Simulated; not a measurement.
# Bands by layer and vacuum level of monolayer T-CdI2

Wanted: the bands by layer, the work function or ionisation potential, and valence spectra of monolayer T-CdI2.

Program: an electronic-structure code. Level of theory: DFT, PBEsol, plane-wave PAW, default files, scalar-relativistic, in the first sound run; inputs show where later runs differ. Results are calculated unless marked as measured.

## (1) The structure

The cell holds 3 atoms: 2 I and 1 Cd. Its edges and angles: a = 4.244 Å, b = 4.244 Å, c = 18.419 Å, α = 90.0°, β = 90.0°, γ = 120.0°. It derives from CdI2. How the cell was made: sheets cut from a layered crystal; 1 sheet. Regions: L1, 1 atom (1 I); L2, 1 atom (1 Cd); L3, 1 atom (1 I). Vacuum lies along c.

## (2) Relaxation

The cut or typed positions aren't at rest, and spectra shift with geometry, so the relaxation comes first. A dispersion term is on.

File input.yaml:

```yaml
crystal:
  lattice:
    - [4.244, 0.0, 0.0]
    - [-2.122, 3.675411814, 0.0]
    - [0.0, 0.0, 18.4185256]
  atoms:
    - { symbol: I, position: [0.333333333, 0.666666667, 0.592801283] }
    - { symbol: Cd, position: [0.0, 0.0, 0.5] }
    - { symbol: I, position: [0.666666667, 0.333333333, 0.407198717] }
kpoints:
  mp_grid: { grid: [6, 6, 1] }
scf:
  occupations: { method: fermi_dirac, width: 0.02 }
  n_extra_bands: 8
hamiltonian:
  xc: pbesol
  pseudopotentials: { kind: paw }
  dispersion: d3bj
output:
  forces: true
  write_potential: true
  volumetric_format: []
relax:
  f_tol: 0.03
  max_steps: 45
```

On the command line:

```
$ dft run input.yaml --threads 4 --pin off --max-ram 10240MiB --backend cpu --events-out ev --progress --plain --runs-dir out
```

Numbers of over 12 decimals in the logs are rounded to 6 here.

Log:

```text
scf.n_extra_bands = 8 over 27 filled bands (N_el = 54.0): the run solves 35 bands
Engine: dft, x86_64-unknown-linux-gnu
Pseudopotentials: kind: paw
Pseudopotential: I, paw, valence charge 17, recommended cutoff 420 eV (normal), I.paw
Pseudopotential: Cd, paw, valence charge 20, recommended cutoff 420 eV (normal), Cd.paw
Functional definition: PBEsol
  exchange = pbesol_x
  correlation = pbesol_c
Crystal: 3 atoms, lattice volume = 287.300 Å³
Basis set: ecut = 420 eV, 5563 PW (Γ), exchange–correlation on 60×60×250 points (8 copies of the dense FFT grid, shifted against one another)
Bands: 35, of which v1, the nominal top of the filled ones, is band 27 counted from 1 (26 counted from 0)
Symmetry: 12 space group operations
Space group: P-3m1 (ITA 164), of the structure as read, at distance tolerance 6.6e-5 Å
k-points: 7 of 36
Non-local potential: I, projectors of the file, l = 0: 2, l = 1: 2, l = 2: 2, l = 3: 2
Non-local potential: Cd, projectors of the file, l = 0: 3, l = 1: 2, l = 2: 2, l = 3: 1
PAW form: soft (Blöchl's): semilocal exchange-correlation on the pseudo side does not see the compensation charge
PAW frozen core: I, regenerated for the run's functional, and the local potential with it (the file was generated under x = pbe(κ = 0.804, μ = 0.219515), c = pbe(β = 0.066725))
PAW frozen core: Cd, regenerated for the run's functional, and the local potential with it (the file was generated under x = pbe(κ = 0.804, μ = 0.219515), c = pbe(β = 0.066725))
PAW one-centre angular grid: I, 590 points (default); XC on 64 Gauss nodes
PAW one-centre angular grid: Cd, 590 points (default); XC on 64 Gauss nodes
Initial density: superposition of atomic densities (neutral atoms: chi_scale 0, normalization atom), corrected by the library's trained network
Initial wavefunctions: pseudopotential atomic-orbital guess
Functional: x = pbesol(κ = 0.804, μ = 0.123457), c = pbesol(β = 0.046)
SCF iter   1: F=—  HF=-23050.922512 eV  |F-HF|=—  |Δ(HF+E_count)|=         —  Δρ=2.13e-3  dr2=1.82e-2  ethr=1.77e-3  ⟨swp⟩=12.3  Hψ=1396  notcnv=0
preconditioner: auto → Resta (q_TF=auto, 2.065 Å⁻¹)  ε∞=1.9  [insulator: Δε(μ)=2.422 eV  Ē_g=11.763 eV  σ=0.020 eV  W_gap=1.00  n_scr=54 (ndim 8)  ℏωp=11.2 eV  f_vac=0.634  D(μ)=0.00/eV (n_scr^D=0)  ε∞_Penn≈1.9  vacuum switching on, ρ_ref=1.0e-2 e/Å³]
SCF iter   2: F=—  HF=-23050.917816 eV  |F-HF|=—  |Δ(HF+E_count)|=   4.70e-3  Δρ=7.11e-4  dr2=1.03e-3  ethr=3.36e-5  ⟨swp⟩=3.7  Hψ=469  notcnv=0  defer=18
SCF iter   3: F=—  HF=-23050.918175 eV  |F-HF|=—  |Δ(HF+E_count)|=   3.58e-4  Δρ=2.93e-4  dr2=1.71e-4  ethr=1.90e-6  ⟨swp⟩=3.6  Hψ=404  notcnv=0  defer=18
SCF iter   4: F=—  HF=-23050.918322 eV  |F-HF|=—  |Δ(HF+E_count)|=   1.48e-4  Δρ=6.27e-5  dr2=1.26e-5  ethr=3.16e-7  ⟨swp⟩=2.4  Hψ=313  notcnv=0  defer=18
iter 5 did not close the SCF: its close was put off for the readings that it lacked (scf_convergence_deferred on its scf_iter line)
SCF iter   5: F=-23050.918331 eV  HF=-23050.918332 eV  |F-HF|=7.59e-8  |Δ(HF+E_count)|=   9.41e-6  Δρ=2.07e-5  dr2=1.41e-6  ethr=2.34e-8  ⟨swp⟩=2.1  Hψ=341  notcnv=0  defer=18
SCF iter   6: F=-23050.918332 eV  HF=-23050.918332 eV  |F-HF|=3.30e-7  |Δ(HF+E_count)|=   3.07e-7  Δρ=6.36e-6  dr2=9.23e-8  ethr=2.61e-9  ⟨swp⟩=8.3  Hψ=1643  notcnv=0
SCF 1 converged in 6 iterations: F = -23050.918332 eV  dr2 = 9.23e-8
  greatest PAW one-centre occupation: 1.000 electrons in one spin orbital (limit 2), on the Cd atom at site 1 (counted from 0), in its partial waves of l = 0
relax step   1: F+E_penalty+E_count = -23050.91833221 eV  Δ(F+E_penalty+E_count) = +0.000e0 eV  max|allowed force component| = 1.340e-1 eV/Å  Δτ_max = 0.0000 Å  (6 SCF iters, dr2 threshold 2.25e-5 eV, accepted)
Initial density: handed on by an earlier stage of this run
Initial wavefunctions: those handed on with the density
iter 1 solved again at ethr=2.27e-6 eV; its pass at ethr=3.10e-3 eV (dr2=1.23e-3 eV) is discarded
SCF iter   1: F=—  HF=-23050.920672 eV  |F-HF|=—  |Δ(HF+E_count)|=         —  Δρ=8.13e-4  dr2=1.55e-3  ethr=2.27e-6  ⟨swp⟩=2.4  Hψ=946  notcnv=0  defer=18
preconditioner: auto → Resta (q_TF=auto, 2.065 Å⁻¹)  ε∞=1.9  [insulator: Δε(μ)=2.535 eV  Ē_g=11.846 eV  σ=0.020 eV  W_gap=1.00  n_scr=54 (ndim 8)  ℏωp=11.2 eV  f_vac=0.639  D(μ)=0.00/eV (n_scr^D=0)  ε∞_Penn≈1.9  vacuum switching on, ρ_ref=1.0e-2 e/Å³]
SCF iter   2: F=—  HF=-23050.920327 eV  |F-HF|=—  |Δ(HF+E_count)|=   3.45e-4  Δρ=3.99e-4  dr2=2.61e-4  ethr=2.27e-6  ⟨swp⟩=2.0  Hψ=263  notcnv=0  defer=18
SCF iter   3: F=—  HF=-23050.920090 eV  |F-HF|=—  |Δ(HF+E_count)|=   2.37e-4  Δρ=1.25e-4  dr2=4.92e-5  ethr=4.84e-7  ⟨swp⟩=2.0  Hψ=318  notcnv=0  defer=18
SCF iter   4: F=—  HF=-23050.920083 eV  |F-HF|=—  |Δ(HF+E_count)|=   7.38e-6  Δρ=2.37e-5  dr2=1.57e-6  ethr=9.12e-8  ⟨swp⟩=3.0  Hψ=360  notcnv=0  defer=18
SCF iter   5: F=-23050.920083 eV  HF=-23050.920083 eV  |F-HF|=1.45e-8  |Δ(HF+E_count)|=   7.15e-7  Δρ=9.82e-6  dr2=2.27e-7  ethr=2.08e-9  ⟨swp⟩=10.4  Hψ=1515  notcnv=0
SCF 2 converged in 5 iterations: F = -23050.920083 eV  dr2 = 2.27e-7
relax step   2: F+E_penalty+E_count = -23050.92008326 eV  Δ(F+E_penalty+E_count) = -1.751e-3 eV  max|allowed force component| = 9.857e-2 eV/Å  Δτ_max = 0.0453 Å  (5 SCF iters, dr2 threshold 1.12e-6 eV, accepted)
SCF iter   1: F=—  HF=-23050.922178 eV  |F-HF|=—  |Δ(HF+E_count)|=         —  Δρ=3.50e-4  dr2=2.74e-4  ethr=5.32e-6  ⟨swp⟩=4.9  Hψ=613  notcnv=0  defer=18
preconditioner: auto → Resta (q_TF=auto, 2.065 Å⁻¹)  ε∞=1.9  [insulator: Δε(μ)=2.510 eV  Ē_g=11.812 eV  σ=0.020 eV  W_gap=1.00  n_scr=54 (ndim 8)  ℏωp=11.2 eV  f_vac=0.636  D(μ)=0.00/eV (n_scr^D=0)  ε∞_Penn≈1.9  vacuum switching on, ρ_ref=1.0e-2 e/Å³]
SCF iter   2: F=—  HF=-23050.922123 eV  |F-HF|=—  |Δ(HF+E_count)|=   5.60e-5  Δρ=1.75e-4  dr2=4.81e-5  ethr=5.07e-7  ⟨swp⟩=2.0  Hψ=323  notcnv=0  defer=18
SCF iter   3: F=—  HF=-23050.921920 eV  |F-HF|=—  |Δ(HF+E_count)|=   2.03e-4  Δρ=5.00e-5  dr2=8.81e-6  ethr=8.90e-8  ⟨swp⟩=2.7  Hψ=376  notcnv=0  defer=18
SCF iter   4: F=—  HF=-23050.921919 eV  |F-HF|=—  |Δ(HF+E_count)|=   1.36e-6  Δρ=1.07e-5  dr2=3.20e-7  ethr=1.63e-8  ⟨swp⟩=3.0  Hψ=366  notcnv=0  defer=18
SCF iter   5: F=-23050.921919 eV  HF=-23050.921919 eV  |F-HF|=6.24e-9  |Δ(HF+E_count)|=   1.51e-7  Δρ=3.92e-6  dr2=3.68e-8  ethr=1.85e-10  ⟨swp⟩=9.9  Hψ=1467  notcnv=0
SCF 3 converged in 5 iterations: F = -23050.921919 eV  dr2 = 3.68e-8
relax step   3: F+E_penalty+E_count = -23050.92191882 eV  Δ(F+E_penalty+E_count) = -1.836e-3 eV  max|allowed force component| = 3.797e-3 eV/Å  Δτ_max = 0.0195 Å  (5 SCF iters, accepted)
NSCF: frozen V_eff on 7 k-points
the band table was solved once a step of the walk had ended and its energy, with any forces and stress, was formed, with the checks that follow a solve (1618 applications of the Hamiltonian). They found nothing against the state; the energy, forces and stress were not computed again (output.eigenvalues in the input reference)
SCF converged after 5 iterations
Free energy (F): -23050.921919 eV
Harris-Foulkes:  -23050.921919 eV  (|F-HF|=6.24e-9)
Internal energy: -23050.921919 eV  (E = F + TS)
E sigma→0 (E₀):  -23050.921919 eV
Fermi energy:    -0.465825 eV
--- Per-component energies (eV) ---
  E_band       = -1681.240755
  E_kinetic    = 882.747534
  E_local      = -35118.952458  (includes V_loc(G=0)·N_el)
  E_nonlocal   = -140.148445
  E_hartree    = 17273.171263
  E_xc         = -428.600743
  E_vxc        = -476.258288  (∫ρ·V_xc dr)
  E_paw        = -13487.831356  (= ΣΔE_a)
  E_vpaw       = -1374.977028  (= ΣTr[D̂ρ^β])
  E_aug_tail   = 0.000066  (compensation charges beyond the density's cutoff)
  E_ewald      = 7968.154428
  E_disp       = -0.628452  (pairwise vdW)
  E_core_change = 1.166244  (= ΣΔE_core)
  E_smearing   = -0.000000  (= −TS)
  E_closure    = -0.000000  (closes the sum)
  Σ components = -23050.921919   (vs F -23050.921919, Δ=0.00e0)
--- Forces (eV/Å), atoms counted from 1 ---
  atom   1  I      0.00000000     0.00000000    -0.00379659
  atom   2  Cd     0.00000000     0.00000000     0.00000000
  atom   3  I      0.00000000    -0.00000000     0.00379659
  max |Σ_I F_I| component: 0.00e0 eV/Å
--- Band table (eV; the first three rows and the last of 7) ---
  k-point 0: bands = [... 23 lower, -2.0367, -2.0367, -1.7270, -1.7270, 1.2005, 2.6732, 4.2774, 4.3463, ... 4 higher]
  k-point 1: bands = [... 23 lower, -2.4471, -2.3902, -2.3847, -1.7316, 1.7101, 3.3435, 4.0707, 4.5009, ... 4 higher]
  k-point 2: bands = [... 23 lower, -3.1929, -2.9115, -2.1996, -1.8444, 1.1934, 3.4520, 4.4939, 5.2492, ... 4 higher]
  k-point 6: bands = [... 23 lower, -4.1170, -3.7841, -2.2866, -2.2866, 1.4965, 4.4974, 4.4974, 5.9743, ... 4 higher]
--- Relaxed structure (3 steps of the walk, 3 accepted, 0 SCFs on fresh bases) ---
  F+E_penalty+E_count = -23050.92191882 eV   max|allowed force component| = 3.797e-3 eV/Å
  atoms:
    - { symbol: I, position: [0.333333, 0.666667, 0.591398] }
    - { symbol: Cd, position: [0, 0, 0.500000] }
    - { symbol: I, position: [0.666667, 0.333333, 0.408602] }
```

The job ended after 3.2 s (4 threads of Intel Xeon Platinum 8488C (Sapphire Rapids), shared host; peak memory 0.67 GiB).

The steps of the relaxation:

```tsv
step	energy less that of the first step (eV)	largest force component (eV/Å)
1	0.0000	0.1340
2	-0.0018	0.0986
3	-0.0036	0.0038
```

The run keeps the 12 symmetry operations that it works with, so distortions that break them were not tested.

The atoms that moved most (Å):

```tsv
atom	dx	dy	dz	length
I1	0.000	0.000	-0.026	0.026
I3	0.000	0.000	0.026	0.026
```

Final coordinates:

```xyz
3
Lattice="4.2440 0.0000 0.0000 -2.1220 3.6754 0.0000 0.0000 0.0000 18.4185" Properties=species:S:1:pos:R:3
I     0.0000    2.4503   10.8927
Cd    0.0000    0.0000    9.2093
I     2.1220    1.2251    7.5258
```

Numbers from this step:

| Property | Result |
| --- | --- |
| free energy | -23050.9219 eV |
| Fermi energy | -0.4658 eV |
| symmetry operations | 12 |
| gap on the k-mesh | 2.506 eV |
| ionisation potential, upper face | 6.345 eV |
| upper vacuum level less the lowest empty level (Kohn–Sham affinity) | 3.840 eV |
| ionisation potential, lower face | 6.345 eV |

The relaxation ends 1.2 meV an atom lower, with a largest force component of 0.0038 eV/Å.

(Continued in part 2 of 3.)

[Logs are printed without paths, hosts, clocks, repeated set-up lines and the standing remarks that a program may print on its own settings, such as how far it seeks lower states.]

[Hosts, paths, dates, database ids (printed as entryN), source tags and the programs' standing remarks are cut or masked in the printed files.]

[Maps of the electrostatic potential energy from the program leave out the sawtooth potential of an applied field or a dipole correction, so their vacuum need not be flat; work functions include it.]
